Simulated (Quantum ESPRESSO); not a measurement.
# Monolayer T-CdCl2: surface electronic structure, part 3 of 4

Aim: the bands that angle-resolved photoemission would see on monolayer T-CdCl2, and the vacuum level. Spin–orbit coupling is left out of the bands unless a step names it.

Quantum ESPRESSO 7.5; DFT, PBEsol, plane waves, ultrasoft GBRV pseudopotentials, scalar-relativistic.

So far, gap on the k-mesh (eV): step 2 (relaxation) 3.95.

**5. Bands by layer**

The bands are solved at chosen points on the fixed potential, and their plane-wave coefficients give each state's share by layer.

bands.in reads:

```
&control
  calculation = 'bands'
  prefix = 'pes'
  outdir = './tmp'
  pseudo_dir = './pp'
  verbosity = 'high'
/
&system
  ibrav = 0
  nat = 3
  ntyp = 2
  ecutwfc = 40.0
  ecutrho = 200.0
  occupations = 'smearing'
  nbnd = 21
  smearing = 'fd'
  degauss = 0.00147
/
&electrons
  conv_thr = 1.8e-08
  mixing_beta = 0.3
  electron_maxstep = 120
  mixing_mode = 'local-TF'
  diago_full_acc = .true.
/
ATOMIC_SPECIES
Cl 35.4500 cl_pbesol_v1.4.uspp.F.UPF
Cd 112.4140 cd_pbesol_v1.uspp.F.UPF
CELL_PARAMETERS angstrom
 3.850000200 0.000000000 0.000000000
 -1.925000100 3.334196430 0.000000000
 0.000000000 0.000000000 17.910000750
ATOMIC_POSITIONS crystal
Cl 0.333333330 0.666666670 0.578871320
Cd 0.666666670 0.333333330 0.500000000
Cl 0.000000000 0.000000000 0.421128680
K_POINTS crystal
48
 0.33333333 0.33333333 0.00000000 1
 0.31666667 0.31666667 0.00000000 1
 0.30000000 0.30000000 0.00000000 1
 0.28333333 0.28333333 0.00000000 1
 0.26666667 0.26666667 0.00000000 1
 0.25000000 0.25000000 0.00000000 1
 ! [... 40 more points ...]
 0.36666667 0.26666667 0.00000000 1
 0.35000000 0.30000000 0.00000000 1
```

Run with:

```console
$ OMP_NUM_THREADS=1 mpirun -n 4 pw.x -nk 4 -in bands.in > bands.out
```

What it wrote:

```text
[banner, memory and clock lines left out]
Program PWSCF v.7.5 starts

          URL

     Atomic positions and unit cell read from directory:
     ./tmp/pes.save/

     Message from routine setup:
     using ibrav=0 with symmetry is DISCOURAGED, use correct ibrav instead

     G-vector sticks info

     bravais-lattice index     =            0
     lattice parameter (alat)  =       7.2754  a.u.
     unit-cell volume          =    1551.4727 (a.u.)^3
     number of atoms/cell      =            3
     number of atomic types    =            2
     number of electrons       =        26.00
     number of Kohn-Sham states=           21
     kinetic-energy cutoff     =      40.0000  Ry
     charge density cutoff     =     200.0000  Ry
     Exchange-correlation= SLA  PW   PSX  PSC
                           (   1   4  10   8   0   0   0)

     celldm(1)=   7.275446  celldm(2)=   0.000000  celldm(3)=   0.000000
     celldm(4)=   0.000000  celldm(5)=   0.000000  celldm(6)=   0.000000

     crystal axes: (cart. coord. in units of alat)
               a(1) = (   1.000000   0.000000   0.000000 )
               a(2) = (  -0.500000   0.866025   0.000000 )
               a(3) = (   0.000000   0.000000   4.651948 )

     reciprocal axes: (cart. coord. in units 2 pi/alat)
               b(1) = (  1.000000  0.577351 -0.000000 )
               b(2) = (  0.000000  1.154701  0.000000 )
               b(3) = (  0.000000 -0.000000  0.214964 )

     PseudoPot. # 1 for Cl read from file:
     ./pp/cl_pbesol_v1.4.uspp.F.UPF
     Pseudo is Ultrasoft + core correction, Zval =  7.0
     Generated by new atomic code, or converted to UPF format
     Using radial grid of  909 points,  6 beta functions with:
                l(1) =   0
                l(2) =   0
                l(3) =   1
                l(4) =   1
                l(5) =   2
                l(6) =   2
     Q(r) pseudized with  8 coefficients,  rinner =    1.300   1.300   1.300
                                                       1.300   1.300

     PseudoPot. # 2 for Cd read from file:
     ./pp/cd_pbesol_v1.uspp.F.UPF
     Pseudo is Ultrasoft + core correction, Zval = 12.0
     Generated by new atomic code, or converted to UPF format
     Using radial grid of  889 points,  6 beta functions with:
                l(1) =   0
                l(2) =   0
                l(3) =   1
                l(4) =   1
                l(5) =   2
                l(6) =   2
     Q(r) pseudized with  6 coefficients,  rinner =    1.000   1.000   1.000
                                                       1.000   1.000

     atomic species   valence    mass     pseudopotential
     Cl                7.00    35.45000     Cl( 1.00)
     Cd               12.00   112.41400     Cd( 1.00)

     12 Sym. Ops., with inversion, found ( 6 have fractional translation)

                                    s                        frac. trans.

      isym =  1     identity

 cryst.   s( 1) = (     1          0          0      )
                  (     0          1          0      )
                  (     0          0          1      )

 cart.    s( 1) = (  1.0000000 -0.0000000  0.0000000 )
                  (  0.0000000  1.0000000  0.0000000 )
                  (  0.0000000  0.0000000  1.0000000 )

      isym =  2     180 deg rotation - cart. axis [1,0,0]

 cryst.   s( 2) = (     1          0          0      )    f =( -0.3333333 )
                  (    -1         -1          0      )       (  0.3333333 )
                  (     0          0         -1      )       (  0.0000000 )

 cart.    s( 2) = (  1.0000000 -0.0000000  0.0000000 )    f =( -0.5000000 )
                  (  0.0000000 -1.0000000  0.0000000 )       (  0.2886750 )
                  (  0.0000000  0.0000000 -1.0000000 )       (  0.0000000 )

      isym =  3     120 deg rotation - cryst. axis [0,0,1]

 cryst.   s( 3) = (     0          1          0      )
                  (    -1         -1          0      )
                  (     0          0          1      )

 cart.    s( 3) = ( -0.5000000 -0.8660258  0.0000000 )
                  (  0.8660250 -0.5000000  0.0000000 )
                  (  0.0000000  0.0000000  1.0000000 )

      isym =  4     120 deg rotation - cryst. axis [0,0,-1]

 cryst.   s( 4) = (    -1         -1          0      )
                  (     1          0          0      )
                  (     0          0          1      )

 cart.    s( 4) = ( -0.5000000  0.8660258  0.0000000 )
                  ( -0.8660250 -0.5000000  0.0000000 )
                  (  0.0000000  0.0000000  1.0000000 )

      isym =  5     180 deg rotation - cryst. axis [0,1,0]

 cryst.   s( 5) = (    -1         -1          0      )    f =( -0.3333333 )
                  (     0          1          0      )       (  0.3333333 )
                  (     0          0         -1      )       (  0.0000000 )

 cart.    s( 5) = ( -0.5000000 -0.8660258  0.0000000 )    f =( -0.5000000 )
                  ( -0.8660250  0.5000000  0.0000000 )       (  0.2886750 )
                  (  0.0000000  0.0000000 -1.0000000 )       (  0.0000000 )

      isym =  6     180 deg rotation - cryst. axis [1,1,0]

 cryst.   s( 6) = (     0          1          0      )    f =( -0.3333333 )
                  (     1          0          0      )       (  0.3333333 )
                  (     0          0         -1      )       (  0.0000000 )

 cart.    s( 6) = ( -0.5000000  0.8660258  0.0000000 )    f =( -0.5000000 )
                  (  0.8660250  0.5000000  0.0000000 )       (  0.2886750 )
                  (  0.0000000  0.0000000 -1.0000000 )       (  0.0000000 )

      isym =  7     inversion

 cryst.   s( 7) = (    -1          0          0      )    f =( -0.3333333 )
                  (     0         -1          0      )       (  0.3333333 )
                  (     0          0         -1      )       (  0.0000000 )

 cart.    s( 7) = ( -1.0000000  0.0000000  0.0000000 )    f =( -0.5000000 )
                  (  0.0000000 -1.0000000  0.0000000 )       (  0.2886750 )
                  (  0.0000000  0.0000000 -1.0000000 )       (  0.0000000 )

      isym =  8     inv. 180 deg rotation - cart. axis [1,0,0]

 cryst.   s( 8) = (    -1          0          0      )
                  (     1          1          0      )
                  (     0          0          1      )

 cart.    s( 8) = ( -1.0000000  0.0000000  0.0000000 )
                  (  0.0000000  1.0000000  0.0000000 )
                  (  0.0000000  0.0000000  1.0000000 )

      isym =  9     inv. 120 deg rotation - cryst. axis [0,0,1]

 cryst.   s( 9) = (     0         -1          0      )    f =( -0.3333333 )
                  (     1          1          0      )       (  0.3333333 )
[...]
k(   11) = (   0.1666667   0.2886753   0.0000000), wk =   0.0416667
        k(   12) = (   0.1500000   0.2598077   0.0000000), wk =   0.0416667
        k(   13) = (   0.1333333   0.2309402   0.0000000), wk =   0.0416667
        k(   14) = (   0.1166667   0.2020727   0.0000000), wk =   0.0416667
        k(   15) = (   0.1000000   0.1732052   0.0000000), wk =   0.0416667
        k(   16) = (   0.0833333   0.1443376   0.0000000), wk =   0.0416667
[...]
cryst. coord.
[...]
k(   41) = (   0.4666667   0.0666667   0.0000000), wk =   0.0416667
        k(   42) = (   0.4500000   0.1000000   0.0000000), wk =   0.0416667
        k(   43) = (   0.4333333   0.1333333   0.0000000), wk =   0.0416667
        k(   44) = (   0.4166667   0.1666667   0.0000000), wk =   0.0416667
        k(   45) = (   0.4000000   0.2000000   0.0000000), wk =   0.0416667
        k(   46) = (   0.3833333   0.2333333   0.0000000), wk =   0.0416667
        k(   47) = (   0.3666667   0.2666667   0.0000000), wk =   0.0416667
        k(   48) = (   0.3500000   0.3000000   0.0000000), wk =   0.0416667

     Dense  grid:    74277 G-vectors     FFT dimensions: (  36,  36, 160)

     Smooth grid:    53099 G-vectors     FFT dimensions: (  30,  30, 144)

     Dynamical RAM for                 wfc:       2.12 MB

     Dynamical RAM for     wfc (w. buffer):       2.12 MB

     Dynamical RAM for           str. fact:       2.27 MB

     Dynamical RAM for           local pot:       0.00 MB

     Dynamical RAM for          nlocal pot:       5.46 MB

     Dynamical RAM for                qrad:       2.27 MB

     Dynamical RAM for          rho,v,vnew:       8.15 MB

     Dynamical RAM for           G-vectors:       4.66 MB

     Dynamical RAM for          h,s,v(r/c):       0.08 MB

     Dynamical RAM for          <psi|beta>:       0.02 MB

     Dynamical RAM for                 psi:       4.25 MB

     Dynamical RAM for                hpsi:       4.25 MB

     Dynamical RAM for                spsi:       4.25 MB

     Dynamical RAM for      wfcinit/wfcrot:       4.26 MB

     Dynamical RAM for           addusdens:      54.12 MB

     Check: negative core charge=   -0.000001

     The potential is recalculated from file :
     ./tmp/pes.save/charge-density

     negative rho (up, down):  4.929E-02 0.000E+00
     Starting wfcs are   17 randomized atomic wfcs +    4 random wfcs

     Band Structure Calculation
     Davidson diagonalization with overlap

     Computing kpt #:     1  of    12 on this pool

     Computing kpt #:     2  of    12 on this pool

     Computing kpt #:     3  of    12 on this pool

     Computing kpt #:     4  of    12 on this pool

     Computing kpt #:     5  of    12 on this pool

     Computing kpt #:     6  of    12 on this pool

     Computing kpt #:     7  of    12 on this pool

     Computing kpt #:     8  of    12 on this pool

     Computing kpt #:     9  of    12 on this pool

     Computing kpt #:    10  of    12 on this pool

     Computing kpt #:    11  of    12 on this pool

     Computing kpt #:    12  of    12 on this pool

     ethr =  6.92E-11,  avg # of iterations = 58.8

     End of band structure calculation

          k = 0.3333 0.5774 0.0000 (  6621 PWs)   bands (ev):

   -17.4375 -17.4375 -10.5418 -10.5418 -10.3641 -10.3641 -10.3265  -7.7567
    -6.5222  -6.5222  -6.1850  -4.6940  -4.6940   0.9772   4.1693   4.1693
     5.1786   5.7144   6.0516   6.0516   6.9248

          k = 0.3167 0.5485 0.0000 (  6615 PWs)   bands (ev):

   -17.4437 -17.4337 -10.5610 -10.5295 -10.3665 -10.3643 -10.3205  -7.7546
    -6.5391  -6.5246  -6.1461  -4.7270  -4.6603   0.9699   4.1108   4.1968
     5.1843   5.6971   5.9880   6.0863   6.9088

          k = 0.3000 0.5196 0.0000 (  6623 PWs)   bands (ev):

   -17.4550 -17.4301 -10.5843 -10.5239 -10.3713 -10.3653 -10.3085  -7.7474
    -6.5842  -6.5073  -6.0570  -4.7595  -4.6271   0.9520   4.0513   4.1710
     5.1883   5.6398   5.9035   6.1073   6.8024

          k = 0.2833 0.4907 0.0000 (  6627 PWs)   bands (ev):

   -17.4718 -17.4268 -10.6083 -10.5235 -10.3808 -10.3637 -10.2978  -7.7338
    -6.6225  -6.4723  -5.9492  -4.7890  -4.5981   0.9286   3.9845   4.1128
     5.1743   5.5351   5.8136   6.1188   6.5881

          k = 0.2667 0.4619 0.0000 (  6611 PWs)   bands (ev):

   -17.4943 -17.4239 -10.6310 -10.5265 -10.3918 -10.3646 -10.2912  -7.7128
    -6.6387  -6.4223  -5.8356  -4.8130  -4.5763   0.9034   3.9058   4.0383
     5.1378   5.3887   5.7181   6.0729   6.3277

          k = 0.2500 0.4330 0.0000 (  6609 PWs)   bands (ev):

   -17.5224 -17.4214 -10.6512 -10.5318 -10.4039 -10.3700 -10.2897  -7.6838
    -6.6266  -6.3603  -5.7217  -4.8292  -4.5637   0.8787   3.8123   3.9560
     5.0777   5.2143   5.6168   5.9121   6.0710

          k = 0.2333 0.4041 0.0000 (  6617 PWs)   bands (ev):

   -17.5557 -17.4194 -10.6687 -10.5392 -10.4168 -10.3799 -10.2935  -7.6464
    -6.5838  -6.2897  -5.6108  -4.8352  -4.5618   0.8546   3.7048   3.8683
     4.9843   5.0233   5.5173   5.7215   5.8529

          k = 0.2167 0.3753 0.0000 (  6605 PWs)   bands (ev):

   -17.5937 -17.4178 -10.6838 -10.5497 -10.4303 -10.3924 -10.3020  -7.6006
    -6.5106  -6.2134  -5.5047  -4.8294  -4.5708   0.8292   3.5885   3.7733
     4.8233   4.8444   5.4203   5.5488   5.7114

          k = 0.2000 0.3464 0.0000 (  6619 PWs)   bands (ev):

[...]
4.6207   4.6619   5.3173   5.3988   5.6710

          k = 0.1833 0.3175 0.0000 (  6625 PWs)   bands (ev):

[...]
4.4224   4.4576   5.2236   5.2656   5.7099

          k = 0.1667 0.2887 0.0000 (  6623 PWs)   bands (ev):

[...]
4.2353   4.2523   5.1422   5.1532   5.7985

          k = 0.1500 0.2598 0.0000 (  6627 PWs)   bands (ev):

[...]
4.0599   4.0672   5.0249   5.1059   5.9119

          k = 0.1333 0.2309 0.0000 (  6625 PWs)   bands (ev):

[...]
3.8872   3.9279   4.9135   5.0734   5.8740

          k = 0.1167 0.2021 0.0000 (  6635 PWs)   bands (ev):

[...]
3.7361   3.8328   4.8108   5.0440   5.6873

          k = 0.1000 0.1732 0.0000 (  6649 PWs)   bands (ev):

[...]
3.6060   3.8020   4.7215   5.0065   5.5160

          k = 0.0833 0.1443 0.0000 (  6645 PWs)   bands (ev):

[...]
3.4963   3.8404   4.6519   4.9527   5.3785

[...]
k = 0.4667 0.3464 0.0000 (  6618 PWs)   bands (ev):

[...]
5.1177   5.2863   5.8633   5.9913   6.4439

          k = 0.4500 0.3753 0.0000 (  6628 PWs)   bands (ev):

[...]
5.1543   5.2158   5.8589   5.9903   6.5126

          k = 0.4333 0.4041 0.0000 (  6600 PWs)   bands (ev):

[...]
5.1966   5.2230   5.8565   5.9850   6.5703

          k = 0.4167 0.4330 0.0000 (  6610 PWs)   bands (ev):

[...]
5.2329   5.2982   5.8653   5.9753   6.6474

          k = 0.4000 0.4619 0.0000 (  6622 PWs)   bands (ev):

   -17.4527 -17.4483 -10.6351 -10.5668 -10.3880 -10.3139 -10.2685  -7.7405
    -6.8241  -6.3193  -5.8721  -4.7345  -4.5939   0.8100   3.4776   4.5197
     5.2494   5.4079   5.8974   5.9638   6.7408

          k = 0.3833 0.4907 0.0000 (  6616 PWs)   bands (ev):

   -17.4491 -17.4420 -10.6096 -10.5457 -10.3855 -10.3303 -10.2887  -7.7459
    -6.7364  -6.3951  -5.9627  -4.7492  -4.6114   0.8849   3.7078   4.4060
     5.2400   5.5280   5.9560   5.9573   6.8399

          k = 0.3667 0.5196 0.0000 (  6626 PWs)   bands (ev):

   -17.4453 -17.4375 -10.5840 -10.5324 -10.3806 -10.3451 -10.3069  -7.7511
    -6.6463  -6.4563  -6.0607  -4.7440  -4.6346   0.9381   3.9139   4.3111
     5.2135   5.6326   5.9677   6.0238   6.9133

          k = 0.3500 0.5485 0.0000 (  6624 PWs)   bands (ev):

   -17.4414 -17.4357 -10.5606 -10.5310 -10.3722 -10.3568 -10.3206  -7.7551
    -6.5656  -6.4993  -6.1467  -4.7237  -4.6626   0.9681   4.0738   4.2339
     5.1880   5.6959   6.0042   6.0658   6.9274

     XML data file, pseudopotentials, collected wavefunctions

                                        0.00s GPU  (     760 calls)
```

Elapsed: 33 s, on 4 MPI ranks of Intel Xeon at 2.70GHz, shared host.

A(k,E), total over k along the path and E. Zero: valence-band maximum.

Ten even steps from '0' (0.03 eV⁻¹) to '9' (3.19 eV⁻¹), each cell a mean:
```
233333320000000001222111123332
000000123200000133222233321000
000000000232223210000000000000
000000000001210000000000000000
000000000000000000000000000000
000000000000000000000000000000
000000000000000000000000000000
000000000000000000000000000000
000000000000000000000000000000
000000000011111000000000000000
222333233456775444444455443322
666667889999999987655544556666
112345557998789988753322222111
234444675311111245556666665432
876666421000000012332222234578
444321111222222211123432334444
222223333222222233333334332222
333321100000000000112333333333
000000000000000000000000000000
000000000000000000000000000000
000000000000000000000000000000
222211000001110000012233332222
```
Columns: k along the path (Å⁻¹) from 0 to 2.57; rows upwards: E (eV) from -5.65 to 5.41.

A(k,E), top over k along the path and E. Zero: valence-band maximum.

Ten even steps from '_' (0.01 eV⁻¹) to '@' (1.19 eV⁻¹), each cell a mean:
```
........::::::..__________________..........______....::....
______________..::..__________..::::................________
__________________..::......::..____________________________
______________________......________________________________
____________________________________________________________
____________________________________________________________
____________________________________________________________
____________________________________________________________
____________________________________________________________
____________________..........______________________________
::::::::::::::----==++######**++==================----::::::
++++++++****##%%@@@@@@@@@@@@@@@@%%**++++++==========++++++++
......::==++++++##@@@@%%####%%@@%%%%##==--::::::::::........
::--==------++##++::..........::==++==++****++++++++==----::
##**++==++++==::..______________..::----::......::::--==**##
--------::............::::::..........::----::::::::--------
........::::::::::::..........::::::::::::::::--::::::......
::::::::....__________________________....::::::::::::::::::
____________________________________________________________
____________________________________________________________
____________________________________________________________
____________________________________________________________
```
Columns: k along the path (Å⁻¹) from 0 to 2.57; rows upwards: E (eV) from -5.65 to 5.41.

(Part 3 of 4 ends here.)

[Logs are printed without paths, hosts, clocks, repeated set-up lines and the standing remarks that a program may print on its own settings, such as how far it seeks lower states.]

[Hosts, paths, dates, database ids (printed as entryN), source tags and the programs' standing remarks are cut or masked in the printed files.]

[Maps of the electrostatic potential energy from the unnamed code leave out the sawtooth potential of an applied field or a dipole correction, so their vacuum need not be flat; work functions include it.]
